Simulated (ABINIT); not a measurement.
## CdS (Greenockite): G0W0 with and without spin-orbit coupling

Wanted: the effect of spin-orbit coupling on the quasiparticle gap of CdS (Greenockite).

Method: PBE and many-body steps on it, plane waves, in ABINIT 10.8.3.

**Experimental background.**

- Gap 2.44 eV: direct optical gap from Tauc plot of (alpha h nu)^2; UV-Vis diffuse reflectance, Tauc plot; powder (hydrothermally grown snowflake-like CdS powder, without cocatalyst) (“Electric double layer-mediated polarization field for optimizing photogenerated carrier dynamics and thermodynamics”, 2023, pmc:10275871).

- Gap 2.5809 ± 0.0002 eV: A gap, Gamma7c-Gamma9v, natural isotopic composition; exciton reflectance; bulk crystal (natural CdS) (quoted in “Isotope dependence of band-gap energy”, 2008, arxiv:0807.2152).

- Gap 2.5963 ± 0.0002 eV: B gap, Gamma7c-Gamma7v, natural isotopic composition; exciton reflectance; bulk crystal (natural CdS) (quoted in “Isotope dependence of band-gap energy”, 2008, arxiv:0807.2152).

### Step 1. Set-up

Symmetry: P6_3mc, No. 186, hexagonal system. The conventional cell has a = 4.137 Å, b = 4.137 Å, c = 6.714 Å, α = 90.00°, β = 90.00°, γ = 120.00°. Nearest to Cd lie 4 S at 2.52 to 2.53 Å. Nearest to S lie 4 Cd at 2.52 to 2.53 Å. Farther neighbours and most contacts between anions are not listed.

The cell and positions come from the Crystallography Open Database and are kept as given unless a step says otherwise.

### Step 2. Empty states on the mesh, 3×3×2 mesh, 125 bands

This step: ABINIT 10.8.3; DFT, PBE, plane waves, norm-conserving pseudopotentials.

The sums over transitions need many empty states on a uniform mesh; this step solves for them.

run.abi reads:

```
acell 3*1.0 Angstrom
rprim 
  4.137000000025 -0.000000000006 0.000000000000
  -2.068500000008 3.582747095481 0.000000000000
  0.000000000000 0.000000000000 6.714400000000
ntypat 2
znucl 48 16
natom 4
typat 1 1 2 2
xred 
  0.666666666667 0.333333333333 0.000000000000
  0.333333333333 0.666666666667 0.500000000000
  0.666666666667 0.333333333333 0.375000000000
  0.333333333333 0.666666666667 0.875000000000
pp_dirpath "pseudos"
pseudos "Cd.upf, S.upf"
ecut 47
ngkpt 3 3 2
nshiftk 1
shiftk 0 0 0
kptopt 1
chksymbreak 0
iscf -2
irdden 1
istwfk *1
nband 125
nbdbuf 10
tolwfr 1e-09
nstep 60
prtvol 0
indata_prefix "in"
outdata_prefix "out"
tmpdata_prefix "tmp"
```

Command:

```sh
$ OMP_NUM_THREADS=2 mpirun -n 6 abinit run.abi > log
```

Numbers of over 12 decimals in the logs are rounded to 6 here.

Output:

```text
.Version 10.8.3 of ABINIT. v10.8.2 released Aug 2026.

 Symmetries : space group P6_3 m c (#186); Bravais hP (primitive hexag.)
[... echo of the input left out ...]
== DATASET  1 ==================================================================
-   mpi_nproc: 6, omp_nthreads: 2 (-1 if OMP is not activated)

--- !DatasetInfo
iteration_state: {dtset: 1, }
dimensions: {natom: 4, nkpt: 6, mband: 125, nsppol: 1, nspinor: 1, nspden: 1, mpw: 10374, }
cutoff_energies: {ecut:  47.0, pawecutdg:  -1.0, }
[...]
1.73250    1.74748    1.76916    1.79147    1.79147    1.80317    1.84194    1.84194
   1.89732    1.89732    1.90585    1.91623    1.91623    1.93497    1.96832    1.98781
   1.98782    2.02146    2.02181    2.02428    2.05388
 prteigrs : prtvol=0 or 1, do not print more k-points.

== END DATASET(S) ==============================================================
================================================================================

 -outvars: echo values of variables after computation  --------
            nband         125
             nkpt           6
          spgroup         186
 [... the other variables as echoed above ...]

 Calculation completed.
```

Run time: 41 s. Hardware: 6 MPI ranks of Arm Neoverse V1, shared host; peak memory 0.67 GiB.

This step gave:

| Property | Result |
| --- | --- |
| gap | 1.198 eV |
| k of the valence top | 0, 0, 0 |
| k of the conduction bottom | 0, 0, 0 |
| least direct gap | 1.198 eV |
| k points computed | 6 |
| lowest point of the top converged band, above the valence top | 47.48 eV |

On this mesh the gap is 1.198 eV.

The density comes from a self-consistent run that is not shown.

### Step 3. Screening, 3×3×2 mesh, 115 bands, screening to 119.7 eV

The RPA dielectric matrix is built and inverted for each q.

This step: RPA screening on PBE, plane waves, norm-conserving pseudopotentials.

run.abi: that of step 2 with these lines changed.

```diff
@@ -22,10 +22,11 @@
 chksymbreak 0
-iscf -2
-irdden 1
 istwfk *1
-nband 125
-nbdbuf 10
-tolwfr 1e-09
-nstep 60
-prtvol 0
+occopt 1
+irdwfk 1
+optdriver 3
+nband 115
+ecuteps 4.4
+inclvkb 0
+awtr 1
+symchi 1
 indata_prefix "in"
```

Command:

```sh
$ OMP_NUM_THREADS=1 mpirun -n 16 abinit run.abi > log
```

Output:

```text
.Version 10.8.3 of ABINIT. v10.8.2 released Aug 2026.

 Symmetries : space group P6_3 m c (#186); Bravais hP (primitive hexag.)
[... echo of the input left out ...]
== DATASET  1 ==================================================================
-   mpi_nproc: 16, omp_nthreads: 1 (-1 if OMP is not activated)

--- !DatasetInfo
iteration_state: {dtset: 1, }
dimensions: {natom: 4, nkpt: 6, mband: 115, nsppol: 1, nspinor: 1, nspden: 1, mpw: 10374, }
cutoff_energies: {ecut:  47.0, pawecutdg:  -1.0, }
electrons: {nelect:   5.20000000E+01, charge:   0.00000000E+00, occopt:   1.00000000E+00, tsmear:   1.00000000E-02, }

 SCREENING: Calculation of the susceptibility and dielectric matrices

 Based on a program developped by R.W. Godby, V. Olevano, G. Onida, and L. Reining.
 Incorporated in ABINIT by V. Olevano, G.-M. Rignanese, and M. Torrent.
.Using double precision arithmetic ; gwpc =  8

[... cell and pseudopotentials left out ...]
--------------------------------------------------------------------------------

 ==== K-mesh for the wavefunctions ====
 Number of points in the irreducible wedge :     6
[... list of points left out ...]
 Together with 12 symmetry operations and time-reversal symmetry
 yields    18 points in the full Brillouin Zone.

 ==== Q-mesh for the screening function ====
 Number of points in the irreducible wedge :     6
[... list of points left out ...]
 Together with 12 symmetry operations and time-reversal symmetry
 yields    18 points in the full Brillouin Zone.

 setmesh: FFT mesh size selected  =    27x   27x   54
          total number of points  =        39366

 vcoul_init : cutoff-mode = AUXILIARY_FUNCTION
 q-points for optical limit:   1
     1)      0.000010    0.000020    0.000030

- screening: taking advantage of time-reversal symmetry
- Maximum band index for partially occupied states nbvw = 26
- Remaining bands to be divided among processors   nbcw = 89
- Number of bands treated by each node ~5

 Number of electrons calculated from density =   52.0000; Expected =   52.0000
 average of density, n =  0.077428
 r_s =    1.4555
 omega_plasma =   26.8414 [eV]

 calculating chi0 at frequencies [eV] :
  1    0.000000E+00    0.000000E+00
  2    0.000000E+00    2.684136E+01

--------------------------------------------------------------------------------
  q-point number  1        q = ( 0.000000, 0.000000, 0.000000) [r.l.u.]
--------------------------------------------------------------------------------
[... chi0 elements left out ...]
 For q-point:  0.000010 0.000020 0.000030
  dielectric constant =  14.3868
  dielectric constant without local fields =  15.3183

  Average fulfillment of the sum rule on Im[epsilon] for q-point    1 :     47.59  [%]
[... wings left out ...]
  q-point number  2        q = ( 0.333333, 0.000000, 0.000000) [r.l.u.]
--------------------------------------------------------------------------------
[... chi0 elements left out ...]
  Average fulfillment of the sum rule on Im[epsilon] for q-point    2 :     52.68  [%]

 [... 4 further q-points ...]
```

Run time: 11 s. Hardware: 16 MPI ranks; peak memory 3.5 GiB; 3 min of CPU time.

This step gave:

- ε∞ with local fields, on this mesh, along the program's q direction: 14.39
- the same without local fields: 15.32
- plasma frequency: 26.84 eV
- plane waves in the screening matrix: 311

Local fields lower ε∞ by 6 %. On a Γ-centred mesh this coarse the value itself is usually too large, while a short band sum pulls it down.

### Step 4. Scalar-relativistic

The self-energy is evaluated for the states that the input lists, and the levels follow from it, in one-shot runs by the linearised quasiparticle equation.

This step: G0W0 on PBE, plane waves, norm-conserving pseudopotentials.

run.abi: that of step 3 with these lines changed.

```diff
@@ -25,8 +25,15 @@
 irdwfk 1
-optdriver 3
+optdriver 4
 nband 115
+gwcalctyp 0
+ecutsigx 47
+symsigma 1
+nkptgw 1
+kptgw 
+  0.0000000000 0.0000000000 0.0000000000
+bdgw 
+  25 28
 ecuteps 4.4
-inclvkb 0
-awtr 1
-symchi 1
+irdscr 1
+ppmodel 1
 indata_prefix "in"
```

Output:

```text
.Version 10.8.3 of ABINIT. v10.8.2 released Aug 2026.

 Symmetries : space group P6_3 m c (#186); Bravais hP (primitive hexag.)
[... echo of the input left out ...]
== DATASET  1 ==================================================================
-   mpi_nproc: 16, omp_nthreads: 1 (-1 if OMP is not activated)

--- !DatasetInfo
iteration_state: {dtset: 1, }
dimensions: {natom: 4, nkpt: 6, mband: 115, nsppol: 1, nspinor: 1, nspden: 1, mpw: 10374, }
cutoff_energies: {ecut:  47.0, pawecutdg:  -1.0, }
electrons: {nelect:   5.20000000E+01, charge:   0.00000000E+00, occopt:   1.00000000E+00, tsmear:   1.00000000E-02, }

 SIGMA: Calculation of the GW corrections

 Based on a program developped by R.W. Godby, V. Olevano, G. Onida, and L. Reining.
 Incorporated in ABINIT by V. Olevano, G.-M. Rignanese, and M. Torrent.
.Using double precision arithmetic ; gwpc =  8

[... cell and pseudopotentials left out ...]
--------------------------------------------------------------------------------

 ==== K-mesh for the wavefunctions ====
 Number of points in the irreducible wedge :     6
[... list of points left out ...]
 Together with 12 symmetry operations and time-reversal symmetry
 yields    18 points in the full Brillouin Zone.

 ==== Q-mesh for screening function ====
 Number of points in the irreducible wedge :     6
[... list of points left out ...]
 Together with 12 symmetry operations and time-reversal symmetry
 yields    18 points in the full Brillouin Zone.

 vcoul_init : cutoff-mode = AUXILIARY_FUNCTION
 q-points for optical limit:   1
     1)      0.000010    0.000020    0.000030
 setmesh: FFT mesh size selected  =    45x   45x   80
          total number of points  =       162000

 Number of electrons calculated from density =   52.0000; Expected =   52.0000
 average of density, n =  0.077428
 r_s =    1.4555
 omega_plasma =   26.8414 [eV]

 === KS Band Gaps ===
  >>>> For spin  1
   Minimum direct gap =   1.1981 [eV], located at k-point      :   0.0000  0.0000  0.0000
   Fundamental gap    =   1.1981 [eV], Top of valence bands at :   0.0000  0.0000  0.0000
                                       Bottom of conduction at :   0.0000  0.0000  0.0000
 SIGMA fundamental parameters:
 PLASMON POLE MODEL  1
 number of plane-waves for SigmaX                10251
 number of plane-waves for SigmaC and W            311
 number of plane-waves for wavefunctions         10251
 number of bands                                   115
 number of independent spin polarizations            1
 number of spinorial components                      1
 number of k-points in IBZ                           6
 number of q-points in IBZ                           6
 number of symmetry operations                      12
 number of k-points in BZ                           18
 number of q-points in BZ                           18
 number of frequencies for dSigma/dE                 9
 frequency step for dSigma/dE [eV]                0.25
 number of omega for Sigma on real axis              0
 max omega for Sigma on real axis  [eV]           0.00
 zcut for avoiding poles [eV]                     0.10

 EPSILON^-1 parameters (SCR file):
 dimension of the eps^-1 matrix on file            311
 dimension of the eps^-1 matrix used               311
 number of plane-waves for wavefunctions         10251
 number of bands                                   115
 number of q-points in IBZ                           6
 number of frequencies                               2
 number of real frequencies                          1
 number of imag frequencies                          1

 matrix elements of self-energy operator (all in [eV])

 Perturbative Calculation

--- !SelfEnergy_ee
iteration_state: {dtset: 1, }
kpoint     : [   0.000,    0.000,    0.000, ]
spin       : 1
KS_gap     :    1.198
QP_gap     :    2.026
Delta_QP_KS:    0.827
data: !SigmaeeData |
     Band     E0 <VxcDFT>   SigX SigC(E0)      Z dSigC/dE  Sig(E)    E-E0       E
       25   4.369 -15.331 -18.293   2.540   0.783  -0.277 -15.662  -0.330   4.039
       26   4.369 -15.331 -18.293   2.540   0.783  -0.277 -15.662  -0.330   4.039
       27   5.567 -10.684  -6.575  -3.500   0.817  -0.224 -10.186   0.497   6.065
       28   7.145 -11.042  -6.562  -3.699   0.819  -0.221 -10.402   0.639   7.784

== END DATASET(S) ==============================================================
================================================================================

 -outvars: echo values of variables after computation  --------
           etotal      0.0000000000E+00
            nband         115
             nkpt           6
          spgroup         186
 [... the other variables as echoed above ...]

 Calculation completed.
```

The job ended after 4.5 s (16 MPI ranks; peak memory 2.4 GiB; 69 s of CPU time).

This step gave:

| Item | Value |
| --- | --- |
| G0W0 gap on the points computed | 2.026 eV |
| starting gap on the mesh | 1.198 eV |
| k of the valence top | 0, 0, 0 |
| k of the conduction bottom | 0, 0, 0 |
| Z at the valence top | 0.783 |
| Z at the conduction bottom | 0.817 |
| least direct G0W0 gap on the computed points | 2.026 eV |

The gap on the mesh goes from 1.20 eV to 2.03 eV, a correction of +0.83 eV.

### Step 5. Empty states on the mesh, 3×3×2 mesh, 252 bands

This step: DFT, PBE with spin-orbit coupling, plane waves, norm-conserving pseudopotentials.

run.abi: that of step 4 with these lines changed.

```diff
@@ -17,2 +17,3 @@
 ecut 47
+nspinor 2
 ngkpt 3 3 2
@@ -22,18 +23,10 @@
 chksymbreak 0
+iscf -2
+irdden 1
 istwfk *1
-occopt 1
-irdwfk 1
-optdriver 4
-nband 115
-gwcalctyp 0
-ecutsigx 47
-symsigma 1
-nkptgw 1
-kptgw 
-  0.0000000000 0.0000000000 0.0000000000
-bdgw 
-  25 28
-ecuteps 4.4
-irdscr 1
-ppmodel 1
+nband 252
+nbdbuf 22
+tolwfr 1e-09
+nstep 60
+prtvol 0
 indata_prefix "in"
```

Command:

```sh
$ OMP_NUM_THREADS=2 mpirun -n 6 abinit run.abi > log
```

Output:

```text
.Version 10.8.3 of ABINIT. v10.8.2 released Aug 2026.

 Symmetries : space group P6_3 m c (#186); Bravais hP (primitive hexag.)
[... echo of the input left out ...]
== DATASET  1 ==================================================================
-   mpi_nproc: 6, omp_nthreads: 2 (-1 if OMP is not activated)

--- !DatasetInfo
iteration_state: {dtset: 1, }
dimensions: {natom: 4, nkpt: 6, mband: 252, nsppol: 1, nspinor: 2, nspden: 1, mpw: 10374, }
cutoff_energies: {ecut:  47.0, pawecutdg:  -1.0, }
[...]
1.91802    1.91802    1.93523    1.93523    1.96212    1.96212    1.98773    1.98773
   1.99388    1.99389    2.02040    2.02049    2.02218    2.02224    2.02227    2.02236
   2.04059    2.04102    2.06132    2.06154
 prteigrs : prtvol=0 or 1, do not print more k-points.

== END DATASET(S) ==============================================================
================================================================================

 -outvars: echo values of variables after computation  --------
            nband         252
             nkpt           6
          spgroup         186
 [... the other variables as echoed above ...]

 Calculation completed.
```

Wall time 5.2 min (6 MPI ranks); peak memory 1.1 GiB.

This step gave:

* gap: 1.183 eV
* k of the valence top: 0, 0, 0
* k of the conduction bottom: 0, 0, 0
* least direct gap: 1.183 eV
* k points computed: 6
* lowest point of the top converged band, above the valence top: 47.46 eV

On this mesh the gap is 1.183 eV.

The density comes from a self-consistent run that is not shown, made with spin-orbit coupling and fully relativistic files.

### Step 6. Screening, 3×3×2 mesh, 230 bands, screening to 119.7 eV

This step: RPA screening on PBE with spin-orbit coupling, plane waves, norm-conserving pseudopotentials.

run.abi: that of step 5 with these lines changed.

```diff
@@ -23,10 +23,11 @@
 chksymbreak 0
-iscf -2
-irdden 1
 istwfk *1
-nband 252
-nbdbuf 22
-tolwfr 1e-09
-nstep 60
-prtvol 0
+occopt 1
+irdwfk 1
+optdriver 3
+nband 230
+ecuteps 4.4
+inclvkb 0
+awtr 1
+symchi 1
 indata_prefix "in"
```

Command:

```sh
$ OMP_NUM_THREADS=1 mpirun -n 16 abinit run.abi > log
```

Output:

```text
.Version 10.8.3 of ABINIT. v10.8.2 released Aug 2026.

 Symmetries : space group P6_3 m c (#186); Bravais hP (primitive hexag.)
[... echo of the input left out ...]
== DATASET  1 ==================================================================
-   mpi_nproc: 16, omp_nthreads: 1 (-1 if OMP is not activated)

--- !DatasetInfo
iteration_state: {dtset: 1, }
dimensions: {natom: 4, nkpt: 6, mband: 230, nsppol: 1, nspinor: 2, nspden: 1, mpw: 10374, }
cutoff_energies: {ecut:  47.0, pawecutdg:  -1.0, }
electrons: {nelect:   5.20000000E+01, charge:   0.00000000E+00, occopt:   1.00000000E+00, tsmear:   1.00000000E-02, }

 SCREENING: Calculation of the susceptibility and dielectric matrices

 Based on a program developped by R.W. Godby, V. Olevano, G. Onida, and L. Reining.
 Incorporated in ABINIT by V. Olevano, G.-M. Rignanese, and M. Torrent.
.Using double precision arithmetic ; gwpc =  8

[... cell and pseudopotentials left out ...]
--------------------------------------------------------------------------------

 ==== K-mesh for the wavefunctions ====
 Number of points in the irreducible wedge :     6
[... list of points left out ...]
 Together with 12 symmetry operations and time-reversal symmetry
 yields    18 points in the full Brillouin Zone.

 ==== Q-mesh for the screening function ====
 Number of points in the irreducible wedge :     6
[... list of points left out ...]
 Together with 12 symmetry operations and time-reversal symmetry
 yields    18 points in the full Brillouin Zone.

 setmesh: FFT mesh size selected  =    27x   27x   54
          total number of points  =        39366

 vcoul_init : cutoff-mode = AUXILIARY_FUNCTION
 q-points for optical limit:   1
     1)      0.000010    0.000020    0.000030

- screening: taking advantage of time-reversal symmetry
- Maximum band index for partially occupied states nbvw = 52
- Remaining bands to be divided among processors   nbcw = 178
- Number of bands treated by each node ~11

 Number of electrons calculated from density =   52.0000; Expected =   52.0000
 average of density, n =  0.077428
 r_s =    1.4555
 omega_plasma =   26.8414 [eV]

 calculating chi0 at frequencies [eV] :
  1    0.000000E+00    0.000000E+00
  2    0.000000E+00    2.684136E+01

--------------------------------------------------------------------------------
  q-point number  1        q = ( 0.000000, 0.000000, 0.000000) [r.l.u.]
--------------------------------------------------------------------------------
[... chi0 elements left out ...]
 For q-point:  0.000010 0.000020 0.000030
  dielectric constant =  14.4125
  dielectric constant without local fields =  15.3440

  Average fulfillment of the sum rule on Im[epsilon] for q-point    1 :     47.63  [%]
[... wings left out ...]
  q-point number  2        q = ( 0.333333, 0.000000, 0.000000) [r.l.u.]
--------------------------------------------------------------------------------
[... chi0 elements left out ...]
  Average fulfillment of the sum rule on Im[epsilon] for q-point    2 :     52.72  [%]

 [... 4 further q-points ...]
```

Run time: 85 s. Hardware: 16 MPI ranks; peak memory 10 GiB.

Numbers from this step:

| Item | Value |
| --- | --- |
| ε∞ with local fields, on this mesh, along the program's q direction | 14.41 |
| the same without local fields | 15.34 |
| plasma frequency | 26.84 eV |
| plane waves in the screening matrix | 311 |

(Continued in part 2 of 2.)

[Paths, hosts, dates, memory and timing lines, banners, echoed tables and standing remarks are left out of the program output.]

[Logs are printed without paths, hosts, clocks, repeated set-up lines and the standing remarks that a program may print on its own settings, such as how far it seeks lower states.]

[Runs of the session that timed out or met a known fault of the program may be left out.]

[Hosts, paths, dates, database ids (printed as entryN), source tags and the programs' standing remarks are cut or masked in the printed files.]

[G0W0 gaps are taken among the corrected bands and points alone; a level outside them can change the order at an edge.]

[Where the unnamed code stands beside ABINIT at settings called matched, ABINIT's density can come from a denser mesh and the files from another edition; pairs whose starting gaps differed by over 0.03 eV were left out, so agreement reads better than it is.]
